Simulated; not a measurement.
# What a zero-field muon signal says of the site in ZnF2

Positive muons stop in ZnF2. The zero-field polarisation below is simulated for a site relaxed by PBE, from the dipoles of the nearest spin-1/2 nuclei alone.

Zero field, powder, muon with the nuclei of the cluster table alone, static positions. The muon polarisation, P(t) by time:

| time (μs) | muon polarisation, P(t) |
| --- | --- |
| 0.0 | 1.000 |
| 0.5 | 0.575 |
| 1.0 | 0.153 |
| 1.5 | 0.472 |
| 2.0 | 0.714 |
| 2.5 | 0.425 |
| 3.0 | 0.342 |
| 3.5 | 0.530 |
| 4.0 | 0.367 |
| 4.5 | 0.238 |
| 5.0 | 0.677 |
| 5.5 | 0.887 |
| 6.0 | 0.373 |
| 6.5 | 0.174 |
| 7.0 | 0.710 |
| 7.5 | 0.875 |
| 8.0 | 0.387 |
| 8.5 | 0.243 |
| 9.0 | 0.510 |
| 9.5 | 0.446 |
| 10.0 | 0.324 |
| 10.5 | 0.606 |
| 11.0 | 0.648 |
| 11.5 | 0.229 |
| 12.0 | 0.305 |
| 12.5 | 0.897 |
| 13.0 | 0.850 |
| 13.5 | 0.256 |
| 14.0 | 0.266 |
| 14.5 | 0.689 |
| 15.0 | 0.591 |

**Question.** Which nuclei are coupled to the muon, and how far away are they?

The cluster is ¹⁹F at 1.16 Å and ¹⁹F at 1.16 Å. The muon's nearest atoms: F 1.16 Å, F 1.16 Å, F 2.45 Å, F 2.46 Å. Other geometries may fit nearly as well.

Wall times in the study that this comes from, which may hold more runs than are used here (relaxation of atoms and fields at the nuclei, Zn8HF16, 25 atoms, k-mesh 2×2×2, cutoff 420 eV), all on 2 threads of Arm Neoverse V1, shared host:

| level | charge | runs | wall time |
| --- | --- | --- | --- |
| PBE | +1 | 2 | 40 to 90 s each |
| PBE, spin-polarised | 0 | 2 | 61 s to 3 min each |

[Hosts, paths, dates, database ids (printed as entryN), source tags and the programs' standing remarks are cut or masked in the printed files.]
